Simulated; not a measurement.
# SiC (F-43m): Si_C, q = −1

One charge state (−1) of a antisite in SiC (F-43m), run in a cell of 54 host atoms with 1 C taken out and 1 Si put in.

Main program and level: unnamed code; plane-wave PAW DFT, r2SCAN; relaxation and single points of a defect supercell at fixed charge in a uniform background.

**1. The structure**

The cell holds 54 atoms: 28 Si and 26 C. Its edges and angles: a = 9.242 Å, b = 9.242 Å, c = 9.242 Å, α = 60.0°, β = 60.0°, γ = 60.0°. It derives from SiC (space group F-43m). Nearest the centre at fractional (0.417, 0.417, 0.417): Si28 at 0.00 Å, Si29 at 1.89 Å, Si33 at 1.89 Å, Si45 at 1.89 Å, Si27 at 1.89 Å, C46 at 3.08 Å, C34 at 3.08 Å, C16 at 3.08 Å. The cell carries charge −1.

Known beforehand: the electronic dielectric constant, 7.06, and the static one, 10.43, computed on the host (DFPT, PBEsol, on the r2SCAN cell), and a cell off the functional's own equilibrium shifts the ionic part.

The cell's shortest repeat is 9.2 Å.

The total moment is held at 1 μB.

**2. Geometry, r2SCAN**

Each atom starts 0.05 Å or so off its site in a random direction: a symmetric start keeps its symmetry, and would miss off-centre moves and Jahn–Teller distortions. Forces are taken on a 2×2×2 shifted mesh. The cell holds 1 electron more than the neutral one, with a uniform background that keeps it neutral on the whole. The electron count is odd, so at least one spin is unpaired; this run locks the moment at 1 μB.

qm1_M1.relax/input.yaml

```yaml
crystal:
  lattice:
    - [0.0, 6.53488873, 6.53488873]
    - [6.53488873, 0.0, 6.53488873]
    - [6.53488873, 6.53488873, 0.0]
  atoms:
    - { symbol: Si, position: [0.0, 0.0, 0.0] }
    - { symbol: C, position: [0.08333333, 0.08333333, 0.08333333] }
    - { symbol: Si, position: [0.0, 0.0, 0.33333333] }
    - { symbol: C, position: [0.08333333, 0.08333333, 0.41666667] }
    - { symbol: Si, position: [0.0, 0.0, 0.66666667] }
    - { symbol: C, position: [0.08333333, 0.08333333, 0.75] }
    - { symbol: Si, position: [0.0, 0.33333333, 0.0] }
    - { symbol: C, position: [0.08333333, 0.41666667, 0.08333333] }
    - { symbol: Si, position: [0.0, 0.33333333, 0.33333333] }
    - { symbol: C, position: [0.08333333, 0.41666667, 0.41666667] }
    - { symbol: Si, position: [0.0, 0.33333333, 0.66666667] }
    - { symbol: C, position: [0.08333333, 0.41666667, 0.75] }
    - { symbol: Si, position: [0.0, 0.66666667, 0.0] }
    - { symbol: C, position: [0.08333333, 0.75, 0.08333333] }
    - { symbol: Si, position: [0.0, 0.66666667, 0.33333333] }
    - { symbol: C, position: [0.08333333, 0.75, 0.41666667] }
    - { symbol: Si, position: [0.0, 0.66666667, 0.66666667] }
    - { symbol: C, position: [0.08333333, 0.75, 0.75] }
    - { symbol: Si, position: [0.33333333, 0.0, 0.0] }
    - { symbol: C, position: [0.41666667, 0.08333333, 0.08333333] }
    - { symbol: Si, position: [0.33333333, 0.0, 0.33333333] }
    - { symbol: C, position: [0.41666667, 0.08333333, 0.41666667] }
    - { symbol: Si, position: [0.33333333, 0.0, 0.66666667] }
    - { symbol: C, position: [0.41666667, 0.08333333, 0.75] }
    - { symbol: Si, position: [0.33333333, 0.33333333, 0.0] }
    - { symbol: C, position: [0.41666667, 0.41666667, 0.08333333] }
    - { symbol: Si, position: [0.33333333, 0.33333333, 0.33333333] }
    - { symbol: Si, position: [0.41666667, 0.41666667, 0.41666667] }
    - { symbol: Si, position: [0.33333333, 0.33333333, 0.66666667] }
    - { symbol: C, position: [0.41666667, 0.41666667, 0.75] }
    - { symbol: Si, position: [0.33333333, 0.66666667, 0.0] }
    - { symbol: C, position: [0.41666667, 0.75, 0.08333333] }
    - { symbol: Si, position: [0.33333333, 0.66666667, 0.33333333] }
    - { symbol: C, position: [0.41666667, 0.75, 0.41666667] }
    - { symbol: Si, position: [0.33333333, 0.66666667, 0.66666667] }
    - { symbol: C, position: [0.41666667, 0.75, 0.75] }
    - { symbol: Si, position: [0.66666667, 0.0, 0.0] }
    - { symbol: C, position: [0.75, 0.08333333, 0.08333333] }
    - { symbol: Si, position: [0.66666667, 0.0, 0.33333333] }
    - { symbol: C, position: [0.75, 0.08333333, 0.41666667] }
    - { symbol: Si, position: [0.66666667, 0.0, 0.66666667] }
    - { symbol: C, position: [0.75, 0.08333333, 0.75] }
    - { symbol: Si, position: [0.66666667, 0.33333333, 0.0] }
    - { symbol: C, position: [0.75, 0.41666667, 0.08333333] }
    - { symbol: Si, position: [0.66666667, 0.33333333, 0.33333333] }
    - { symbol: C, position: [0.75, 0.41666667, 0.41666667] }
    - { symbol: Si, position: [0.66666667, 0.33333333, 0.66666667] }
    - { symbol: C, position: [0.75, 0.41666667, 0.75] }
    - { symbol: Si, position: [0.66666667, 0.66666667, 0.0] }
    - { symbol: C, position: [0.75, 0.75, 0.08333333] }
    - { symbol: Si, position: [0.66666667, 0.66666667, 0.33333333] }
    - { symbol: C, position: [0.75, 0.75, 0.41666667] }
    - { symbol: Si, position: [0.66666667, 0.66666667, 0.66666667] }
    - { symbol: C, position: [0.75, 0.75, 0.75] }
  host:
    repeats: [3, 3, 3]
    atoms:
      - { symbol: Si, position: [0.0, 0.0, 0.0] }
      - { symbol: C, position: [0.25, 0.25, 0.25] }
total_charge: -1
basis:
  ecutwfc: 500
  xc_grid: 2
hamiltonian:
  xc: r2scan
  pseudopotentials: { kind: paw, paw: { folder: soft_1 } }
kpoints:
  mp_grid: { grid: [2, 2, 2], shift: [0.5, 0.5, 0.5] }
magnetization:
  spin_polarized: true
  initial_magnetization: 1
  spin_locking: { lock_magnetization: hard }
scf:
  occupations: { method: fixed }
  max_iter: 100
output:
  forces: true
  charged_corrections:
    epsilon: 7.06
    static_epsilon: 10.43
    defect_position: [0.416667, 0.416667, 0.416667]
relax:
  f_tol: 0.02
  max_steps: 80
  random_displacement: { amplitude: 0.05, seed: 5664 }
checkpoint:
  write: "../qm1_M1.relax.run"
  compress: false
  write_wavefunctions: true
  write_every: 100000
```

On the command line:

```console
dft run input.yaml --threads 4 --pin off --max-ram 7536MiB --backend cpu --events-out ev --progress --plain --runs-dir out
```

Numbers of over 12 decimals in the logs are rounded to 6 here.

Output:

```text
[... repeated set-up lines and file paths are left out, and long positions are rounded to six places ...]
Warning: This run holds its total moment fixed (magnetization.spin_locking.lock_magnetization: hard) and mixes its density by anderson or broyden (scf.mixing.algorithm, typed or taken by auto). [...]
Engine: dft, aarch64-unknown-linux-gnu
Pseudopotentials: kind: paw
Pseudopotential: Si, paw, valence charge 4, recommended cutoff 500 eV (meta_gga), soft_1/Si.paw
Pseudopotential: C, paw, valence charge 4, recommended cutoff 500 eV (meta_gga), soft_1/C.paw
Functional definition: r2SCAN
  parameter k0 = 0.174
  parameter k1 = 0.065
  parameter a1 = 4.9479
  exchange = r2scan_x(k0 = k0, k1 = k1, a1 = a1)
  correlation = r2scan_c
Crystal: 54 atoms, lattice volume = 558.142 Å³
Basis set: ecut = 500 eV, 14163 PW (Γ), exchange–correlation on 144×144×144 points (8 copies of the dense FFT grid, shifted against one another)
Bands: 163, of which v1, the nominal top of the filled ones, is band 109 counted from 1 (108 counted from 0)
Symmetry: 1 space group operations
k-points: 4 of 8 (time reversal used)
Non-local potential: Si, projectors of the file, l = 0: 2, l = 1: 2, l = 2: 1
Non-local potential: C, projectors of the file, l = 0: 2, l = 1: 2, l = 2: 1
PAW form: soft (Blöchl's): semilocal exchange-correlation on the pseudo side does not see the compensation charge
PAW frozen core: Si, regenerated for the run's functional (the file was generated under x = pbe(κ = 0.804, μ = 0.219515), c = pbe(β = 0.066725))
PAW frozen core: C, regenerated for the run's functional (the file was generated under x = pbe(κ = 0.804, μ = 0.219515), c = pbe(β = 0.066725))
PAW one-centre angular grid: Si, 302 points (default); XC on 160 Gauss nodes
PAW one-centre angular grid: C, 302 points (default); XC on 219 of its mesh's 2255 points in the sphere
Initial density: superposition of atomic densities (chi_scale 0.1, normalization cell)
Starting moments: Σ|m| = 1 μB on 54 of 54 sites
Initial wavefunctions: pseudopotential atomic-orbital guess
Functional: x = r2scan, c = r2scan; τ floored in thin density (d = 2e-4 eV/Å³)
SCF iter   1: F=—  HF=-24463.400189 eV  |F-HF|=—  |Δ(HF+E_count)|=         —  Δρ=7.08e-2 (↑6.97e-2 ↓7.08e-2)  dr2=1.35e2  dr2_τ=3.61e0  dr2_m=8.93e-3  M=1.000 μB ∫|m|=1.000 μB  β_m=1.20  ethr=3.10e-3  ⟨swp⟩=6.0  Hψ=4602  notcnv=0  defer=412
preconditioner: auto → Resta (q_TF=auto, 2.331 Å⁻¹)  ε∞=3.9  [insulator: Δε(μ)=0.123 eV  Ē_g=13.567 eV  n_scr=112 (ndim 8)  ℏωp=23.2 eV  f_vac=0.000  ε∞_Penn≈3.9]
spin=Collinear: Resta preconditioning applied to the charge; magnetization (m = ρ↑ − ρ↓) channel mixes plain (no charge-response kernel on spin).
SCF iter   2: F=—  HF=-24437.508773 eV  |F-HF|=—  |Δ(HF+E_count)|=    2.59e1  Δρ=4.15e-2 (↑4.13e-2 ↓4.15e-2)  dr2=4.52e1  dr2_τ=1.81e-1  dr2_m=3.79e-4  M=1.000 μB ∫|m|=1.031 μB  β_m=1.20  ethr=3.10e-3  ⟨swp⟩=3.0  Hψ=2297  notcnv=0  defer=415  κ⁻¹=1.0e0(r=1)
SCF iter   3: F=—  HF=-24429.080986 eV  |F-HF|=—  |Δ(HF+E_count)|=    8.43e0  Δρ=1.58e-2 (↑1.58e-2 ↓1.58e-2)  dr2=3.97e0  dr2_τ=1.72e-2  dr2_m=3.19e-4  M=1.000 μB ∫|m|=1.074 μB  β_m=1.20  ethr=3.10e-3  ⟨swp⟩=3.0  Hψ=2081  notcnv=0  defer=410  κ⁻¹=6.3e-2(r=2)
SCF iter   4: F=—  HF=-24429.406567 eV  |F-HF|=—  |Δ(HF+E_count)|=   3.26e-1  Δρ=1.03e-2 (↑1.03e-2 ↓1.02e-2)  dr2=1.36e0  dr2_τ=7.09e-3  dr2_m=5.22e-5  M=1.000 μB ∫|m|=1.057 μB  β_m=1.20  ethr=1.83e-3  ⟨swp⟩=3.0  Hψ=1920  notcnv=0  defer=413  κ⁻¹=4.0e-3(r=3)
SCF iter   5: F=—  HF=-24429.608994 eV  |F-HF|=—  |Δ(HF+E_count)|=   2.02e-1  Δρ=1.29e-3 (↑1.29e-3 ↓1.24e-3)  dr2=3.39e-2  dr2_τ=3.66e-4  dr2_m=1.01e-4  M=1.000 μB ∫|m|=1.036 μB  β_m=1.20  ethr=6.28e-4  ⟨swp⟩=3.0  Hψ=1644  notcnv=0  defer=418  κ⁻¹=7.5e-5(r=4)
SCF iter   6: F=—  HF=-24429.610901 eV  |F-HF|=—  |Δ(HF+E_count)|=   1.91e-3  Δρ=6.44e-4 (↑6.37e-4 ↓6.44e-4)  dr2=8.74e-3  dr2_τ=7.19e-5  dr2_m=3.80e-5  M=1.000 μB ∫|m|=1.048 μB  β_m=1.20  ethr=1.56e-5  ⟨swp⟩=3.4  Hψ=1653  notcnv=0  defer=420  κ⁻¹=3.1e-5(r=5)
SCF iter   7: F=—  HF=-24429.611469 eV  |F-HF|=—  |Δ(HF+E_count)|=   5.69e-4  Δρ=3.15e-4 (↑3.09e-4 ↓3.15e-4)  dr2=1.38e-3  dr2_τ=7.73e-6  dr2_m=3.82e-6  M=1.000 μB ∫|m|=1.047 μB  β_m=1.20  ethr=4.03e-6  ⟨swp⟩=3.4  Hψ=2137  notcnv=0  defer=420  κ⁻¹=6.6e-6(r=6)
SCF iter   8: F=—  HF=-24429.611859 eV  |F-HF|=—  |Δ(HF+E_count)|=   3.90e-4  Δρ=1.40e-4 (↑1.38e-4 ↓1.40e-4)  dr2=2.60e-4  dr2_τ=2.66e-6  dr2_m=2.74e-6  M=1.000 μB ∫|m|=1.043 μB  β_m=1.20  ethr=6.38e-7  ⟨swp⟩=2.1  Hψ=1684  notcnv=0  defer=420  κ⁻¹=2.4e-6(r=7)
SCF iter   9: F=—  HF=-24429.611998 eV  |F-HF|=—  |Δ(HF+E_count)|=   1.39e-4  Δρ=3.70e-5 (↑3.48e-5 ↓3.70e-5)  dr2=2.49e-5  dr2_τ=1.19e-7  dr2_m=3.13e-7  M=1.000 μB ∫|m|=1.044 μB  β_m=1.20  ethr=1.20e-7  ⟨swp⟩=2.1  Hψ=1649  notcnv=0  defer=420  κ⁻¹=2.1e-7(r=8)
SCF iter  10: F=—  HF=-24429.612001 eV  |F-HF|=—  |Δ(HF+E_count)|=   3.94e-6  Δρ=1.90e-5 (↑1.85e-5 ↓1.90e-5)  dr2=6.47e-6  dr2_τ=4.26e-8  dr2_m=7.20e-8  M=1.000 μB ∫|m|=1.045 μB  β_m=1.20  ethr=4.61e-9  ⟨swp⟩=4.0  Hψ=3657  notcnv=0  κ⁻¹=1.5e-7(r=8)
SCF iter  11: F=—  HF=-24429.612001 eV  |F-HF|=—  |Δ(HF+E_count)|=   1.66e-8  Δρ=6.27e-6 (↑6.27e-6 ↓6.19e-6)  dr2=6.84e-7  dr2_τ=4.32e-9  dr2_m=3.16e-8  M=1.000 μB ∫|m|=1.045 μB  β_m=1.20  ethr=2.98e-9  ⟨swp⟩=4.0  Hψ=3090  notcnv=0  κ⁻¹=2.4e-7(r=8)
SCF iter  12: F=-24429.612002 eV  HF=-24429.612002 eV  |F-HF|=6.45e-8  |Δ(HF+E_count)|=   2.83e-7  Δρ=3.34e-6 (↑3.34e-6 ↓3.28e-6)  dr2=1.86e-7  dr2_τ=1.12e-9  dr2_m=1.81e-9  M=1.000 μB ∫|m|=1.044 μB  ethr=3.15e-10  ⟨swp⟩=3.0  Hψ=2860  notcnv=0
SCF 1 converged in 12 iterations: F = -24429.612002 eV  dr2 = 1.86e-7
  greatest PAW one-centre occupation: 0.788 electrons in one spin orbital (limit 2), on the Si atom at site 27 (counted from 0), in its partial waves of l = 0
relax step   1: F+E_penalty+E_count = -24429.61200184 eV  Δ(F+E_penalty+E_count) = +0.000e0 eV  max|allowed force component| = 8.865e0 eV/Å  Δτ_max = 0.0000 Å  (12 SCF iters, dr2 threshold 1.00e-5 eV, accepted)
[... the SCF cycles and remarks between the steps are left out from here to the last step ...]
relax step   2: F+E_penalty+E_count = -24435.68865709 eV  Δ(F+E_penalty+E_count) = -6.077e0 eV  max|allowed force component| = 2.122e0 eV/Å  Δτ_max = 0.1900 Å  (8 SCF iters, dr2 threshold 1.00e-4 eV, accepted)
relax step   3: F+E_penalty+E_count = -24436.74661174 eV  Δ(F+E_penalty+E_count) = -1.058e0 eV  max|allowed force component| = 3.530e-1 eV/Å  Δτ_max = 0.1139 Å  (8 SCF iters, dr2 threshold 1.00e-4 eV, accepted)
[...]
SCF iter   2: F=—  HF=-24436.764023 eV  |F-HF|=—  |Δ(HF+E_count)|=   1.43e-5  Δρ=8.04e-5 (↑8.04e-5 ↓8.00e-5)  dr2=1.67e-4  dr2_τ=1.92e-7  dr2_m=6.37e-8  M=1.000 μB ∫|m|=1.036 μB  β_m=1.20  ethr=1.48e-7  ⟨swp⟩=2.0  Hψ=1841  notcnv=0  defer=419  κ⁻¹=1.0e0(r=1)
SCF iter   3: F=—  HF=-24436.764004 eV  |F-HF|=—  |Δ(HF+E_count)|=   1.89e-5  Δρ=3.54e-5 (↑3.46e-5 ↓3.54e-5)  dr2=2.71e-5  dr2_τ=6.19e-8  dr2_m=2.03e-8  M=1.000 μB ∫|m|=1.036 μB  β_m=1.20  ethr=7.68e-8  ⟨swp⟩=2.5  Hψ=1543  notcnv=0  defer=393  κ⁻¹=2.2e-1(r=2)
SCF iter   4: F=—  HF=-24436.763779 eV  |F-HF|=—  |Δ(HF+E_count)|=   2.25e-4  Δρ=1.49e-5 (↑1.47e-5 ↓1.49e-5)  dr2=4.91e-6  dr2_τ=1.39e-8  dr2_m=4.99e-9  M=1.000 μB ∫|m|=1.036 μB  β_m=1.20  ethr=1.25e-8  ⟨swp⟩=2.0  Hψ=1465  notcnv=0  defer=388  κ⁻¹=8.9e-3(r=3)
SCF iter   5: F=—  HF=-24436.763779 eV  |F-HF|=—  |Δ(HF+E_count)|=   3.65e-7  Δρ=4.83e-6 (↑4.83e-6 ↓4.16e-6)  dr2=4.14e-7  dr2_τ=1.56e-9  dr2_m=6.50e-9  M=1.000 μB ∫|m|=1.036 μB  β_m=1.20  ethr=2.26e-9  ⟨swp⟩=2.0  Hψ=1640  notcnv=0  defer=388  κ⁻¹=6.8e-4(r=4)
SCF iter   6: F=—  HF=-24436.763779 eV  |F-HF|=—  |Δ(HF+E_count)|=   8.52e-8  Δρ=2.59e-6 (↑2.46e-6 ↓2.59e-6)  dr2=1.34e-7  dr2_τ=4.32e-10  dr2_m=8.18e-10  M=1.000 μB ∫|m|=1.036 μB  β_m=1.20  ethr=4.61e-11  ⟨swp⟩=4.1  Hψ=3796  notcnv=0  κ⁻¹=4.6e-4(r=5)
SCF iter   7: F=—  HF=-24436.763779 eV  |F-HF|=—  |Δ(HF+E_count)|=   2.32e-8  Δρ=9.13e-7 (↑7.48e-7 ↓9.13e-7)  dr2=1.25e-8  dr2_τ=6.00e-11  dr2_m=5.10e-10  M=1.000 μB ∫|m|=1.036 μB  β_m=1.20  ethr=4.61e-11  ⟨swp⟩=4.0  Hψ=3620  notcnv=0  κ⁻¹=7.0e-5(r=6)
SCF iter   8: F=-24436.763779 eV  HF=-24436.763779 eV  |F-HF|=1.22e-9  |Δ(HF+E_count)|=   6.89e-9  Δρ=4.97e-7 (↑4.97e-7 ↓4.83e-7)  dr2=3.92e-9  dr2_τ=1.72e-11  dr2_m=1.89e-11  M=1.000 μB ∫|m|=1.036 μB  ethr=5.74e-12  ⟨swp⟩=3.1  Hψ=2858  notcnv=0
SCF 6 converged in 8 iterations: F = -24436.763779 eV  dr2 = 3.92e-9
relax step   6: F+E_penalty+E_count = -24436.76377926 eV  Δ(F+E_penalty+E_count) = -9.934e-4 eV  max|allowed force component| = 3.777e-3 eV/Å  Δτ_max = 0.0038 Å  (8 SCF iters, accepted)
NSCF: frozen V_eff on 4 k-points
the band table was solved once a step of the walk had ended and its energy, with any forces and stress, was formed, with the checks that follow a solve (7738 applications of the Hamiltonian). They found nothing against the state; [...]
iter 1 solved again at ethr=1.81e-12 eV; its pass at ethr=3.10e-3 eV (dr2=3.93e-9 eV) is discarded
SCF iter   1: F=—  HF=-24436.763779 eV  |F-HF|=—  |Δ(HF+E_count)|=         —  Δρ=4.97e-7 (↑4.97e-7 ↓4.84e-7)  dr2=3.92e-9  dr2_τ=1.71e-11  dr2_m=1.90e-11  M=1.000 μB ∫|m|=1.036 μB  β_m=1.20  ethr=1.81e-12  ⟨swp⟩=2.9  Hψ=4613  notcnv=0
SCF iter   2: F=-24436.763779 eV  HF=-24436.763779 eV  |F-HF|=8.37e-10  |Δ(HF+E_count)|=  6.69e-10  Δρ=3.69e-7 (↑3.69e-7 ↓3.68e-7)  dr2=2.25e-9  dr2_τ=8.79e-12  dr2_m=6.86e-13  M=1.000 μB ∫|m|=1.036 μB  ethr=1.81e-12  ⟨swp⟩=2.0  Hψ=1995  notcnv=0
SCF 7 converged in 2 iterations: F = -24436.763779 eV  dr2 = 2.25e-9
NSCF: frozen V_eff on 4 k-points
the band table was solved once a step of the walk had ended and its energy, with any forces and stress, was formed, with the checks that follow a solve (4880 applications of the Hamiltonian). They found nothing against the state; [...]
SCF converged after 2 iterations
Stability not checked: this state was not tested for a lower state beside it, because the mixer in use, unlike msr1, does not test its closes by its own steps (another_mixer; see scf.mixing.algorithm and scf.lower_state_search)
Magnetization: 1.0000 μB (109.0000 up, 108.0000 down)
Absolute magnetization: 1.0396 μB (∫|ρ↑−ρ↓|, with the PAW one-centre terms)
Spin contamination: 0.0011 ħ² per cell (⟨S²⟩ above its minimum at these occupations)
Per-site moments (μB) at R_I (Å): [(0.00446004, 0.778352), (0.00456592, 0.779082), (0.00410738, 0.761172), [... 51 left out ...]
Free energy (F): -24436.763779 eV
Harris-Foulkes:  -24436.763779 eV  (|F-HF|=8.37e-10)
Internal energy: -24436.763779 eV  (E = F + TS)
E sigma→0 (E₀):  -24436.763779 eV
Fermi energy:    11.879035 (↑ 12.069226, ↓ 10.119094) eV
--- Per-component energies (eV) ---
  E_band       = 730.798265
  E_kinetic    = 3609.351711
  E_local      = -2513.694698  (includes V_loc(G=0)·N_el)
  E_nonlocal   = 1201.343149
  E_hartree    = 866.614079
  E_xc         = -2765.820199
  E_vxc        = -3197.112318  (∫ρ·V_xc dr)
  E_paw        = -17158.344123  (= ΣΔE_a)
  E_vpaw       = -250.460488  (= ΣTr[D̂ρ^β])
  E_aug_tail   = 0.000408  (compensation charges beyond the density's cutoff)
  E_vtau       = 148.142378  (kinetic-family band-sum trace: ∫τ·v_τ [+ j·A + Jᵃ·Aᵃ] dr)
  E_ewald      = -7673.429860
  E_core_change = -2.784248  (= ΣΔE_core)
  E_smearing   = -0.000000  (= −TS)
  E_closure    = 0.000000  (closes the sum)
  E_deformation_potential = -18.309416  (in the stress; not in F)
  Σ components = -24436.763779   (vs F -24436.763779, Δ=0.00e0)
--- Forces (eV/Å), atoms counted from 1 ---
  atom   1  Si    -0.00049770    -0.00026459     0.00086941
  atom   2  C     -0.00007394    -0.00019820     0.00027646
  [... 9 atoms left out ...]
  atom  12  C     -0.00022767     0.00177838    -0.00084664
  [... 3 atoms left out ...]
  atom  16  C      0.00036690    -0.00007150     0.00036561
  [... 10 atoms left out ...]
  atom  27  Si     0.00228138     0.00208475     0.00342331
  atom  28  Si     0.00006832     0.00112169     0.00082803
  atom  29  Si    -0.00218125    -0.00370774     0.00203166
  atom  30  C      0.00056222     0.00064007     0.00046219
  [... 2 atoms left out ...]
  atom  33  Si    -0.00275532     0.00094529    -0.00168301
  atom  34  C      0.00111934     0.00103152     0.00080943
  [... 10 atoms left out ...]
  atom  45  Si     0.00143817    -0.00379931    -0.00255430
  atom  46  C      0.00097048     0.00075961     0.00084801
  [... 8 atoms left out ...]
  max |Σ_I F_I| component: 1.04e-3 eV/Å
--- Charged-cell corrections in eV (Makov–Payne, q = -1.000 e, ε = 10.430) ---
  F (periodic)     = -24436.763779  (uncorrected; the corrections below are reported, never added to it)
  E_corr1          = +0.242156  (monopole, q²α_M/2εL)
  F Makov-Payne    = -24436.521623  (F + E_corr1; no measured alignment; for a localised charge, not one spread in a band: unchecked)
  no potential alignment in this run, which stands beside a crystal: run the host's input off dft write-host-input, and read the two finished runs by dft place-levels (neither reads a slab, a wire or a sheet, whose cell leaves a vacuum)
--- Band table (eV; the first three rows and the last of 8) ---
  k-point 0 ↑: bands = ["-6.6482", "-5.5635", "-4.9151", "-4.9150", [... 155 left out ...] "18.2604", "18.3505", "18.3923", "18.3924"]
  k-point 1 ↑: bands = ["-6.2864", "-5.9149", "-5.5418", "-5.2429", [... 155 left out ...] "18.1471", "18.2213", "18.2776", "18.3257"]
  [... further k-points left out ...]
--- Relaxed structure (6 steps of the walk, 6 accepted, 0 SCFs on fresh bases) ---
  F+E_penalty+E_count = -24436.76377926 eV   max|allowed force component| = 3.777e-3 eV/Å
  atoms:
    - { symbol: Si, position: [-5.7271691993030736e-5, -0.000237, 0.000275] }
    - { symbol: C, position: [0.083379, 0.083195, 0.083701] }
    [... 9 atoms left out ...]
    - { symbol: C, position: [0.077541, 0.416925, 0.755440] }
    [... 3 atoms left out ...]
    - { symbol: C, position: [0.077534, 0.754946, 0.417424] }
    [... 10 atoms left out ...]
    - { symbol: Si, position: [0.322319, 0.322140, 0.322648] }
    - { symbol: Si, position: [0.416398, 0.416219, 0.416725] }
    - { symbol: Si, position: [0.322761, 0.322569, 0.698703] }
    - { symbol: C, position: [0.417020, 0.416836, 0.755537] }
    [... 2 atoms left out ...]
    - { symbol: Si, position: [0.322750, 0.698192, 0.323090] }
    - { symbol: C, position: [0.417015, 0.755032, 0.417344] }
    [... 10 atoms left out ...]
    - { symbol: Si, position: [0.698378, 0.322575, 0.323083] }
    - { symbol: C, position: [0.755216, 0.416835, 0.417343] }
    [... 8 atoms left out ...]
```

It took 6.4 min on 4 threads of Arm Neoverse V1, shared host; peak memory 3.2 GiB.

Step by step:

```csv
step,energy less that of the first step (eV),largest force component (eV/Å)
1,0.0000,8.8646
2,-6.0767,2.1222
3,-7.1346,0.3530
4,-7.1494,0.0952
5,-7.1508,0.0585
6,-7.1518,0.0038
```

The atoms that moved most (Å, from the sites as typed, ahead of the random displacement, the mean shift of all atoms taken out):

```csv
atom,dx,dy,dz,length
Si27,-0.144,-0.144,-0.144,0.249
Si45,-0.138,0.138,0.138,0.239
Si29,0.138,0.138,-0.138,0.239
Si33,0.138,-0.138,0.138,0.239
C26,-0.036,-0.036,0.008,0.052
C10,0.008,-0.036,-0.036,0.052
C22,-0.036,0.008,-0.036,0.052
C46,0.005,0.036,0.036,0.052
```

The largest force component ends at 0.0038 eV/Å, within the tolerance of 0.02 eV/Å. The energy fell by 7.15 eV, counted from the randomly displaced start.

Neighbours of Si28 at the end:

```csv
atom,distance (Å)
Si33,2.128
Si29,2.128
Si45,2.128
Si27,2.130
C22,3.127
C10,3.127
C26,3.127
C12,3.131
C40,3.131
C24,3.131
C32,3.131
C16,3.131
C44,3.131
C30,3.137
C34,3.137
C46,3.137
```

[end of part 1 of 2]

[Logs are printed without paths, hosts, clocks, repeated set-up lines and the standing remarks that a program may print on its own settings, such as how far it seeks lower states.]

[Hosts, paths, dates, database ids (printed as entryN), source tags and the programs' standing remarks are cut or masked in the printed files.]

[A defect's name tells the site on which it was built; relaxed atoms can leave that site.]

[For some hosts the program warned that the k-mesh of the response run may be too coarse for force constants and the static dielectric constant; such warnings are not shown here.]
